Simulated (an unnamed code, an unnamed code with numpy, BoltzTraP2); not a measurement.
# AlN: electron mobility, acoustic against temperature, fitted and tested on a withheld row

The database entry behind the starting cell differs from later determinations by our own check (inner coordinate u about 0.002 short), so it need not match the best structure at ambient conditions.

System: AlN, 2 Al and 2 N in the cell, space group P6_3mc. Cell as run: a = 3.089, b = 3.089, c = 4.943 Å, angles 90.0, 90.0, 120.0°, 4 atoms. From the study “What limits the mobility in AlN”.

Method: DFT LDA, scalar-relativistic, plane waves, PAW (unnamed code). Settings shared by all rows: cutoff 420 eV. The relaxation-time mobilities include in-scattering, computed again from the inputs after a first pass without it. The continuum model cannot tell whether a carrier traps itself on a few atoms, as holes do in many halides and oxides. Two models stand side by side: the polaron model dresses the carrier and counts polar modes alone, while the relaxation-time model keeps the bare mass and adds acoustic and impurity scattering, so their mobilities need not agree. Hellwarth's formula also reads low where kT is well under the phonon energy, by about 3kT/2ħω. These are closed-form models on parabolic, isotropic bands, good for trends.

Models at n = N_ionised = 1e16 cm^-3; no intervalley or optical deformation scattering.

The table, with one value held back:

```csv
temperature (K),"electron mobility, acoustic (cm²/Vs)"
100,54200
150,29500
200,19200
300,?
400,6780
500,4850
700,2930
```

Q: What electron mobility, acoustic should the row at temperature = 300 K hold? Fit a suitable law to the other rows.

**Law.** Phonon-limited mobilities often follow a power of the temperature over a limited range, a straight line of ln μ against ln T. Only rows from 200 K up are used. In symbols, ln μ = c0 + c1 ln T, with electron mobility, acoustic in cm²/Vs.

**Fit.** Least squares on 4 rows: the means are 6.01388 for ln T and 8.78848 for ln μ; the sums about the means are Sxx = 0.841449 and Sxy = -1.26283. So c1 = Sxy/Sxx = -1.5008 and c0 = 8.78848 − c1 × 6.01388 = 17.814.

```csv
temperature (K),ln T,ln μ,computed,fit,computed − fit
200,5.2983,9.8627,19200,19193.2,6.8
400,5.9915,8.8217,6780,6781.5,-1.5
500,6.2146,8.4867,4850,4851.9,-1.9
700,6.5511,7.9828,2930,2928.1,1.9
```

The exponent is c1 = -1.5, so μ goes as T^-1.5 over this range. This recovers the T^(−3/2) law that the deformation-potential formula has built in.

**Prediction.** At temperature = 300 K, ln T = 5.7038, the fit gives ln μ = 9.2537, so the law predicts 10443.5 cm²/Vs. The computed value is 10400 cm²/Vs, 43.5 below the prediction (0.4 % of it). The row lies between fitted rows, so this is an interpolation.

Wall times in the study that this comes from, which may hold more runs than are used here (LDA, AlN, 4 atoms), all on 2 threads of Arm Neoverse V2, shared host:

| program | run | k-mesh | cutoff | dense mesh | runs | wall time |
| --- | --- | --- | --- | --- | --- | --- |
| unnamed code | SCF | 6×6×4 | 420 eV | – | 1 | 1 s |
| unnamed code | cell relaxation | 9×9×6 | 420 eV | – | 2 | 2.6 to 10 s each |
| unnamed code | SCF, dense-mesh levels and bands, from a saved state | 9×9×6 | 420 eV | 24×24×12 | 1 | 11 s |
| unnamed code | SCF and states at listed k-points, from a saved state | 9×9×6 | 420 eV | – | 2 | 2 to 6.2 s each |
| BoltzTraP2 | BoltzTraP2 interpolation and integration | – | – | 24×24×12 | 1 | 5.6 s |
| unnamed code | relaxation of atoms and states at listed k-points | 9×9×4 | 420 eV | – | 6 | 3.4 to 6.4 s each |
| unnamed code | SCF | 9×9×4 | 420 eV | – | 1 | 1.3 s |
| unnamed code | DFPT phonons | 9×9×6 | 420 eV | – | 1 | 45 s |

[Launcher and loader lines and one remark on files are left out of these logs.]

[Logs are printed without paths, hosts, clocks, repeated set-up lines and the standing remarks that a program may print on its own settings, such as how far it seeks lower states.]

[Hosts, paths, dates, database ids (printed as entryN), source tags and the programs' standing remarks are cut or masked in the printed files.]
